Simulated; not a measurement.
# Angle-resolved view of the (100) face of fcc Ca (6-atom slab), part 2 of 2

How far below the vacuum do the levels of the (100) face of fcc Ca (6-atom slab) lie, and where along the normal do they sit?

DFT, PBEsol, plane-wave PAW, default files, scalar-relativistic.

So far: The structure; Relaxation; Bands by layer.

### Step 3. Bands by layer (continued)

A(k,E), top over k along the path and E. Zero: Fermi level.

Ten even steps from '_' (0.00 eV⁻¹) to '@' (3.26 eV⁻¹), each cell a mean:
```
@@@@######==::....::==++++++****##**********==::..::::==++++
__..--::::........::::::::::::++====****==::::......::::::::
..::++****++------==++--------::==++==----==++------==++----
**++==--::--==****==::::------------------::--++**++--::::--
++--::....__________..::::::--::::::::::::..__________::::::
......__..____________..______::....::::....____________..__
____....__..__________..::::::__......::..__..__________..::
______....__......______::::....__..__________......____..::
______..__..________....____......______..__..______..__..__
________..__......__....__________________..__......__..____
__________....____..________________________________..______
__________..__....__________________________..__..__________
____________......____________________________......________
____________________________________________________________
____________________________________________________________
____________________________________________________________
____________________________________________________________
____________________________________________________________
____________________________________________________________
____________________________________________________________
____________________________________________________________
____________________________________________________________
```
Columns: k along the path (Å⁻¹) from 0 to 4.49 (not evenly spaced); rows upwards: E (eV) from -7.7 to 1.92.

A(k,E), middle over k along the path and E. Zero: Fermi level.

Ten even steps from '_' (0.00 eV⁻¹) to '@' (2.61 eV⁻¹), each cell a mean:
```
______::..==--::::--::......----::____..--::----..::--::....
__..::--==::::----::--::::::::::----++++::----::----::--::::
@@@@%%##++--::::::::::::::..::--**##==--------::::::::::::::
++++--..............::..::--::::--------::::..........::..::
----::::..__________..::::..::----::::..::..__________::::::
--::..__......____..__..______::..__--::....__..____..__..__
__....____..____________::::::....::..--____..__________..::
____....____......______----::....__......____......______--
____..________________......::......____..______________....
______....__________....________________......________....__
__________....____..__..__________________......____..__..__
________..____....__..__________________________....__..____
__________....____..________________________....____..______
______________....______________________________....________
____________________________________________________________
____________________________________________________________
____________________________________________________________
____________________________________________________________
____________________________________________________________
____________________________________________________________
____________________________________________________________
____________________________________________________________
```
Columns: k along the path (Å⁻¹) from 0 to 4.49 (not evenly spaced); rows upwards: E (eV) from -7.7 to 1.92.

Peaks of A(k,E) at the labelled points: for each region the eleven nearest the zero at most, each over 6 % of that point's highest, and the highest may be left out; weight and spread sum the levels within three half widths or 0.3 eV, so near peaks share levels. Peaks of the spectral function, the first 40 of 109 rows:

| point | weight on | E (eV) | A (1/eV) | weight near the peak | rms spread of levels (eV) |
| --- | --- | --- | --- | --- | --- |
| (½,0) | total | -0.42 | 13.43 | 4 | 0.117 |
| (½,0) | total | -0.18 | 13.86 | 4 | 0.117 |
| (½,0) | total | 0.14 | 13.94 | 2 | 0 |
| (½,0) | total | 0.52 | 29.36 | 10 | 0.111 |
| (½,0) | total | 0.62 | 26.19 | 10 | 0.111 |
| (½,0) | total | 0.8 | 15.58 | 10 | 0.111 |
| (½,0) | total | 1.88 | 25.58 | 4 | 0 |
| (½,0) | top | -0.42 | 1.142 | 0.554 | 0.106 |
| (½,0) | top | -0.18 | 2.688 | 0.554 | 0.106 |
| (½,0) | top | 0.14 | 3.157 | 0.465 | 0 |
| (½,0) | top | 0.5 | 6.477 | 1.078 | 0.029 |
| (½,0) | top | 1.88 | 12.38 | 1.943 | 0 |
| (½,0) | middle | -0.42 | 2.849 | 0.49 | 0.07 |
| (½,0) | middle | -0.18 | 0.527 | 0.49 | 0.07 |
| (½,0) | middle | 0.14 | 2.613 | 0.39 | 0 |
| (½,0) | middle | 0.62 | 5.998 | 1.933 | 0.095 |
| (½,0) | middle | 0.8 | 6.495 | 1.933 | 0.095 |
| Γ | total | -3.92 | 6.414 | 1 | 0 |
| Γ | total | -3.6 | 6.575 | 1 | 0 |
| Γ | total | -2.98 | 6.356 | 1 | 0 |
| Γ | total | -2.24 | 6.454 | 1 | 0 |
| Γ | total | -1.4 | 6.225 | 1 | 0 |
| Γ | total | -0.7 | 6.413 | 1 | 0 |
| Γ | total | 0.54 | 19.07 | 4 | 0.04 |
| Γ | total | 0.96 | 6.998 | 1 | 0 |
| Γ | total | 1.38 | 12.41 | 2 | 0.008 |
| Γ | top | -3.92 | 0.473 | 0.07 | 0 |
| Γ | top | -3.6 | 1.208 | 0.186 | 0 |
| Γ | top | -2.98 | 1.571 | 0.248 | 0 |
| Γ | top | -2.24 | 1.552 | 0.241 | 0 |
| Γ | top | -1.4 | 1.242 | 0.2 | 0 |
| Γ | top | -0.7 | 0.76 | 0.116 | 0 |
| Γ | top | 0.54 | 6.18 | 1.234 | 0.036 |
| Γ | top | 0.96 | 1.689 | 0.241 | 0 |
| Γ | top | 1.38 | 1.723 | 0.267 | 0.008 |
| Γ | middle | -3.92 | 1.55 | 0.248 | 0 |
| Γ | middle | -2.98 | 1.601 | 0.255 | 0 |
| Γ | middle | -2.24 | 0.424 | 0.064 | 0 |
| Γ | middle | -1.4 | 1.008 | 0.162 | 0 |
| Γ | middle | -0.7 | 1.128 | 0.177 | 0 |

The DOS has structure finer than the step of the table below, so its rows give means over 1 eV, whole bins alone (the curve runs from -25.5 to 1.82 eV). Peaks (eV: height): total -23.5: 41.0, -22.9: 63.5, 0.7: 17.0; Ca 3d* 0.7: 16.6; Ca 4s -0.8: 3.88; Ca 4p -1.9: 0.0250; Ca 3p -23.5: 41.0, -22.9: 63.4.

* holds the states left over by the projection beside any projected weight of its own. Table of DOS by E, zero at the Fermi level; means over each step; values in states/eV/cell:

| E (eV) | total | Ca 3d* | Ca 4s | Ca 4p | Ca 3p |
| --- | --- | --- | --- | --- | --- |
| -24 | 4.88 | 0 | 0.00697 | 0 | 4.87 |
| -23 | 30.9 | 0 | 0.0542 | 0 | 30.8 |
| -22 | 0.243 | 0 | 3.2e-4 | 0 | 0.243 |
| -21 | 0 | 0 | 0 | 0 | 0 |
| -20 | 0 | 0 | 0 | 0 | 0 |
| -19 | 0 | 0 | 0 | 0 | 0 |
| -18 | 0 | 0 | 0 | 0 | 0 |
| -17 | 0 | 0 | 0 | 0 | 0 |
| -16 | 0 | 0 | 0 | 0 | 0 |
| -15 | 0 | 0 | 0 | 0 | 0 |
| -14 | 0 | 0 | 0 | 0 | 0 |
| -13 | 0 | 0 | 0 | 0 | 0 |
| -12 | 0 | 0 | 0 | 0 | 0 |
| -11 | 0 | 0 | 0 | 0 | 0 |
| -10 | 0 | 0 | 0 | 0 | 0 |
| -9 | 0 | 0 | 0 | 0 | 0 |
| -8 | 0 | 0 | 0 | 0 | 0 |
| -7 | 0 | 0 | 0 | 0 | 0 |
| -6 | 0 | 0 | 0 | 0 | 0 |
| -5 | 0 | 0 | 0 | 0 | 0 |
| -4 | 0.313 | 0.00130 | 0.310 | 0.00126 | 0 |
| -3 | 1.54 | 0.0206 | 1.51 | 0.0132 | 0 |
| -2 | 2.63 | 0.142 | 2.46 | 0.0227 | 0 |
| -1 | 4.47 | 0.957 | 3.49 | 0.0173 | 0 |
| 0 | 7.56 | 5.97 | 1.58 | 0.00368 | 0 |
| 1 | 12.9 | 12.5 | 0.371 | 0.00159 | 0 |

Simulated valence spectra by photon energy, shown to 13 eV, since a deeper line would dwarf them at some energies; the 100 % can be that line's tail at the edge; this run's widths, added to any smearing of the DOS itself: Gaussian 0.2 eV, Lorentzian 0.2 eV plus 0.03 an eV of depth. The intensity by binding energy, zero at the Fermi level; values in % of the maximum within 13 eV:

| binding energy (eV) | 21.2 eV | 100 eV | 1486.7 eV | 5950 eV | 8047.8 eV |
| --- | --- | --- | --- | --- | --- |
| -1.0 | 1.93 | 2.26 | 4.18 | 2.90 | 2.75 |
| -0.5 | 5.86 | 6.23 | 7.21 | 5.42 | 5.25 |
| 0.0 | 74.4 | 74.1 | 42.1 | 30.5 | 30.0 |
| 0.5 | 63.0 | 66.2 | 92.8 | 88.2 | 88.1 |
| 1.0 | 31.0 | 36.0 | 96.1 | 97.8 | 97.8 |
| 1.5 | 14.1 | 18.7 | 79.9 | 83.4 | 83.5 |
| 2.0 | 7.08 | 11.2 | 68.2 | 71.8 | 71.9 |
| 2.5 | 3.71 | 6.96 | 53.2 | 56.0 | 56.1 |
| 3.0 | 2.14 | 4.65 | 41.0 | 42.9 | 42.9 |
| 3.5 | 1.21 | 2.88 | 27.5 | 28.2 | 28.1 |
| 4.0 | 0.548 | 1.37 | 11.3 | 10.4 | 10.2 |
| 4.5 | 0.296 | 0.871 | 5.45 | 3.74 | 3.51 |
| 5.0 | 0.213 | 0.761 | 4.53 | 2.61 | 2.36 |
| 5.5 | 0.165 | 0.718 | 4.28 | 2.21 | 1.93 |
| 6.0 | 0.133 | 0.704 | 4.24 | 2.02 | 1.73 |
| 6.5 | 0.110 | 0.706 | 4.31 | 1.94 | 1.64 |
| 7.0 | 0.0921 | 0.719 | 4.45 | 1.93 | 1.60 |
| 7.5 | 0.0786 | 0.741 | 4.64 | 1.95 | 1.60 |
| 8.0 | 0.0680 | 0.771 | 4.88 | 2.00 | 1.63 |
| 8.5 | 0.0593 | 0.808 | 5.16 | 2.08 | 1.68 |
| 9.0 | 0.0523 | 0.852 | 5.49 | 2.18 | 1.74 |
| 9.5 | 0.0464 | 0.904 | 5.86 | 2.30 | 1.83 |
| 10.0 | 0.0415 | 0.963 | 6.28 | 2.44 | 1.94 |
| 10.5 | 0.0374 | 1.03 | 6.76 | 2.61 | 2.07 |
| 11.0 | 0.0338 | 1.11 | 7.31 | 2.80 | 2.21 |
| 11.5 | - | 1.20 | 7.93 | 3.02 | 2.39 |
| 12.0 | - | 1.30 | 8.64 | 3.28 | 2.59 |
| 12.5 | - | 1.42 | 9.46 | 3.58 | 2.82 |

Maxima picked by a test of local sharpness, so broad peaks and shoulders can be missing; peaks within 0.45 eV of a curve's cut are left out. Valence peaks, by row:

| photon energy (eV) | binding energy (eV) | height (% of the maximum within 13 eV) | main shell | its share (%) |
| --- | --- | --- | --- | --- |
| 21.2 | 0.15 | 100 | Ca 3d* | 98.89 |
| 100 | 23.4 | 567.8 | Ca 3p | 99.99 |
| 100 | 0.15 | 100 | Ca 3d* | 95.94 |
| 1487 | 22.95 | 3770 | Ca 3p | 99.98 |
| 1487 | 0.8 | 100 | Ca 4s | 90.24 |
| 5950 | 22.95 | 1423 | Ca 3p | 99.93 |
| 5950 | 0.85 | 100 | Ca 4s | 98.61 |
| 8048 | 22.9 | 1113 | Ca 3p | 99.91 |
| 8048 | 0.85 | 100 | Ca 4s | 99.03 |

The planar mean, electrostatic potential oscillates, so the rows of the table below give means over windows of 2.64 Å about each position, cut where the curve ends. Its maxima inside the range that stand out by 2 % of the span (Å: eV): 9.7: 0.343, 12.2: 0.378, 15.0: 0.838, 17.8: 0.378, 20.3: 0.343. Its minima: 8.3: -7.78, 11.0: -7.37, 13.6: -7.49, 16.4: -7.49, 19.0: -7.37, 21.6: -7.78.

From the Fermi level. The planar mean, electrostatic potential by z; means over each step:

| z (Å) | planar mean, electrostatic potential (eV) |
| --- | --- |
| 1.32 | 2.79 |
| 3.96 | 2.77 |
| 6.60 | 0.993 |
| 9.24 | -3.24 |
| 11.88 | -3.00 |
| 14.52 | -2.60 |
| 17.16 | -3.04 |
| 19.80 | -3.08 |
| 22.44 | -2.26 |
| 25.08 | 2.70 |
| 27.72 | 2.79 |

Sums over each group's atoms; left-over states aren't shared out by site. Site centres, by row:

| group | element | shell | occupied states | centre of occupied part (eV) | centre up to the window's top (eV) |
| --- | --- | --- | --- | --- | --- |
| layer 1 | Ca | 4s | 1.489 | -1.623 | -1.257 |
| layer 1 | Ca | 3p | 5.991 | -23.47 | -23.47 |
| layer 1 | Ca | 4p | 0.006947 | -1.787 | -1.57 |
| layer 2 | Ca | 4s | 1.51 | -1.812 | -1.645 |
| layer 2 | Ca | 3p | 5.987 | -22.77 | -22.77 |
| layer 2 | Ca | 4p | 0.01129 | -1.91 | -1.799 |
| layer 3 | Ca | 4s | 1.496 | -1.784 | -1.622 |
| layer 3 | Ca | 3p | 5.988 | -22.92 | -22.92 |
| layer 3 | Ca | 4p | 0.01037 | -1.905 | -1.786 |
| other layers | Ca | 4s | 4.495 | -1.74 | -1.502 |
| other layers | Ca | 3p | 17.97 | -23.05 | -23.05 |
| other layers | Ca | 4p | 0.02861 | -1.878 | -1.737 |

Window up to 1.8 eV. Shell moments, by row:

| element | shell | occupied states an atom | centre of occupied part (eV) | rms width of occupied part (eV) | centre up to the window's top (eV) | rms width up to the window's top (eV) |
| --- | --- | --- | --- | --- | --- | --- |
| Ca | 4s | 1.498 | -1.74 | 2.011 | -1.502 | 2.056 |
| Ca | 3p | 5.989 | -23.05 | 0.3211 | -23.05 | 0.3211 |
| Ca | 3d* | 0.502 | -0.4982 | 0.5174 | 0.8075 | 0.7126 |

Recipe: projected DOS times atomic cross section and asymmetry factor (unpolarised light, 45° from the beam), occupied states only, Fermi edge at 20 K, a Lorentzian width of 0.2 eV growing by 0.03 eV per eV of binding energy, and a resolution of 0.2 eV. Each atom is damped by exp[−depth/(λ cos θ)], θ = 60° from the normal, λ from the universal curve. Curves are cut 10 eV under the photon energy, above any shell that the free atom's threshold puts out of reach, or at the lower edge of the window: 11.2 eV at 21.2 eV, 25.5 eV at 100 eV, 25.5 eV at 1486.7 eV, 25.5 eV at 5950 eV and 25.5 eV at 8047.8 eV. A star in tables and legends marks shells that hold the states left over by the projection (6.3 % of the filled ones), a stand-in for orbitals that the files don't project on. Matrix elements of the solid and inelastic losses aren't modelled, nor non-dipole terms, which matter above 3 keV.

How the area divides among the shells (%):

| shell | 21.2 eV | 100 eV | 1486.7 eV | 5950 eV | 8047.8 eV |
| --- | --- | --- | --- | --- | --- |
| Ca 4s | 5.7 | 1.7 | 3.2 | 9.0 | 11.2 |
| Ca 3p | 0.0 | 90.5 | 96.5 | 91.0 | 88.7 |
| Ca 3d* | 94.3 | 7.9 | 0.3 | 0.1 | 0.0 |

Cross sections used, in Mb an electron:

| shell | 21.2 eV | 100 eV | 1486.7 eV | 5950 eV | 8047.8 eV |
| --- | --- | --- | --- | --- | --- |
| Ca 4s | 0.084 | 0.018 | 1.7e-4 | 6.9e-6 | 3.2e-6 |
| Ca 3p | - | 0.22 | 0.0011 | 1.5e-5 | 5.2e-6 |
| Ca 3d* | 3.3 | 0.23 | 3.2e-5 | 9.2e-8 | 2.4e-8 |

Regions along c: top from 20.3 to 25.6 Å, middle from 13.7 to 16.3 Å. The middle region lies between layers and holds no atom.

States with weight above 0.08 nearest the zero at (½,0) of the zone, within the window kept, -3.9 to 2.0 eV (levels that the program groups as degenerate share a row):

| E (eV) | weight, total | weight, top | weight, middle |
| --- | --- | --- | --- |
| -0.42 | 2.00 | 0.16 | 0.44 |
| -0.18 | 2.00 | 0.40 | 0.05 |
| 0.14 | 2.00 | 0.47 | 0.39 |
| 0.51 | 2.00 | 0.51 | 0.01 |
| 0.51 | 2.00 | 0.52 | 0.01 |
| 0.61 | 2.00 | 0.01 | 0.76 |
| 0.66 | 2.00 | 0.04 | 0.19 |
| 0.81 | 2.00 | 0.02 | 0.97 |
| 1.88 | 2.00 | 0.97 | 0.00 |
| 1.88 | 2.00 | 0.97 | 0.00 |

States with weight above 0.08 nearest the zero at Γ of the zone, within the window kept, -3.9 to 2.0 eV (levels that the program groups as degenerate share a row):

| E (eV) | weight, total | weight, top | weight, middle |
| --- | --- | --- | --- |
| -1.39 | 1.00 | 0.20 | 0.16 |
| -0.70 | 1.00 | 0.12 | 0.18 |
| 0.51 | 1.00 | 0.15 | 0.14 |
| 0.53 | 1.00 | 0.41 | 0.02 |
| 0.56 | 1.00 | 0.40 | 0.02 |
| 0.62 | 1.00 | 0.27 | 0.02 |
| 0.96 | 1.00 | 0.24 | 0.23 |
| 1.38 | 1.00 | 0.18 | 0.13 |
| 1.40 | 1.00 | 0.09 | 0.25 |
| 1.95 | 1.00 | 0.18 | 0.18 |

States with weight above 0.08 nearest the zero at (0,½) of the zone, within the window kept, -3.9 to 2.0 eV (levels that the program groups as degenerate share a row):

| E (eV) | weight, total | weight, top | weight, middle |
| --- | --- | --- | --- |
| -1.51 | 2.00 | 0.14 | 0.47 |
| -1.31 | 2.00 | 0.30 | 0.12 |
| -0.97 | 2.00 | 0.46 | 0.38 |
| -0.03 | 2.00 | 0.44 | 0.23 |
| 0.37 | 2.00 | 0.46 | 0.38 |
| 0.81 | 2.00 | 0.53 | 0.24 |
| 1.33 | 2.00 | 0.39 | 0.30 |
| 1.92 | 2.00 | 0.73 | 0.06 |

States with weight above 0.08 nearest the zero at (½,½) of the zone, within the window kept, -3.9 to 2.0 eV (levels that the program groups as degenerate share a row):

| E (eV) | weight, total | weight, top | weight, middle |
| --- | --- | --- | --- |
| -1.51 | 2.00 | 0.14 | 0.47 |
| -1.31 | 2.00 | 0.30 | 0.12 |
| -0.97 | 2.00 | 0.46 | 0.38 |
| -0.03 | 2.00 | 0.44 | 0.23 |
| 0.37 | 2.00 | 0.46 | 0.38 |
| 0.81 | 2.00 | 0.53 | 0.24 |
| 1.33 | 2.00 | 0.39 | 0.30 |
| 1.92 | 2.00 | 0.73 | 0.06 |

The largest force component on a free atom is 0.019 eV/Å, so the atoms are at rest for these settings too. At the Fermi level the DOS is 8.05 states/eV a cell.

### Step 4. Results

```
work function : 2.79 eV
```

In words: The Fermi level of the (100) face of fcc Ca (6-atom slab) lies 2.79 eV below the vacuum. These regions are too coarse for a count of the upper face's surface states. At 21.2 eV the valence spectrum has its highest listed peak within 10.8 eV at 0.1 eV (Ca 3d*). At 1486.7 eV the valence spectrum has its highest listed peak within 13 eV at 0.8 eV (Ca 4s), and the deeper Ca 3p line at 22.9 eV is higher still (without the spin–orbit splitting that a measurement shows). The shell named is the one with most of the intensity, cross sections included, not always the one with most states there. In the main run, from 1486.7 eV towards hard X-rays the Ca 4s share grows by 8 points, as its cross section falls more slowly with photon energy than those of the shells it gains on. Small or evenly spaced maxima in the DOS and spectra can be ripples of the k-mesh or the slab's few quantum-well levels. The slab's own atoms span 13.2 Å, so bulk bands appear as a few quantum-well levels, and states of the two faces can mix.

What the underlying runs cost (PBEsol, Ca, 6 atoms, cutoff 420 eV), all on 4 threads of Intel Xeon Platinum 8488C (Sapphire Rapids), shared host:

| run | k-mesh | wall time |
| --- | --- | --- |
| relaxation of atoms | 10×10×1 | 16 s |
| SCF, states at listed k-points, fields at the nuclei and DOS | 14×14×1 | 16 s |

[Logs are printed without paths, hosts, clocks, repeated set-up lines and the standing remarks that a program may print on its own settings, such as how far it seeks lower states.]

[Hosts, paths, dates, database ids (printed as entryN), source tags and the programs' standing remarks are cut or masked in the printed files.]

[Maps of the electrostatic potential energy from the program leave out the sawtooth potential of an applied field or a dipole correction, so their vacuum need not be flat; work functions include it.]
